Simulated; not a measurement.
## HfB2 (P6/mmm): energy less the reference against strain, fitted and tested on a withheld row

System: HfB2 (P6/mmm), 2 B and 1 Hf in the cell. From the study “HfB2 (P6/mmm): modes against uniaxial strain along c”.

Method: DFT PBEsol, scalar-relativistic, plane waves, PAW; PAW set soft_1. Settings shared by all rows: cutoff 420 eV, 15×15×12 k-mesh. Spin-orbit coupling is left out, which can matter for the heavy elements here. The PAW files were made for PBE; the program adapts parts of them to the functional of the run, but their partial waves stay those of PBE, an approximation that was not tested in this session. Only the zone centre was solved, so an instability at another wavevector cannot show here.

Stress is positive in compression; energies are extrapolated to zero smearing, and E0 is that at rest; the edges not held and the atoms are relaxed in each cell; all runs use 15×15×12 k points and Methfessel-Paxton smearing of 0.2 eV.

Results; the value marked ? is withheld:

| strain (%) | energy less the reference (meV/atom) |
| --- | --- |
| -4 | 21.36 |
| -3 | 11.88 |
| -2 | 5.24 |
| -1 | 1.30 |
| 0 | 0.00 |
| 1 | 1.25 |
| 2 | 4.94 |
| 3 | 10.98 |
| 4 | ? |

Q: Fit the rows given and predict the energy less the reference at strain = 4 %.

**Law.** Counted from rest, the energy starts with the square of the strain, and a cubic term holds the first anharmonic part. In symbols, E = c2 x² + c3 x³, x in %, with energy less the reference in meV/atom.

**Fit.** Least squares on 7 rows gives c2 = 1.2697 and c3 = -0.01647.

```csv
strain (%),computed,fit,computed − fit
-4,21.36,21.369,-0.009
-3,11.88,11.872,0.008
-2,5.24,5.211,0.029
-1,1.30,1.286,0.014
1,1.25,1.253,-0.003
2,4.94,4.947,-0.007
3,10.98,10.983,-0.003
```

The cubic term is negative, so stretching costs less than compression of the same size.

**Prediction.** At strain = 4 % the law predicts 19.261 meV/atom. The computed value is 19.28 meV/atom, 0.019 above the prediction. The row lies beyond the fitted rows, so this is an extrapolation. The miss is 1.4 times the rms residual of the fit, 0.013.

Measured cost of this study's runs, whether or not they are used above (PBEsol, HfB2, 3 atoms, k-mesh 15×15×12, cutoff 420 eV), all on 4 threads of Arm Neoverse V1, shared host:

| run | runs | wall time |
| --- | --- | --- |
| cell relaxation | 10 | 7.9 to 20 s each |
| DFPT phonons | 9 | 36 to 40 s each |

[Logs are printed without paths, hosts, clocks, repeated set-up lines and the standing remarks that a program may print on its own settings, such as how far it seeks lower states.]

[Hosts, paths, dates, database ids (printed as entryN), source tags and the programs' standing remarks are cut or masked in the printed files.]
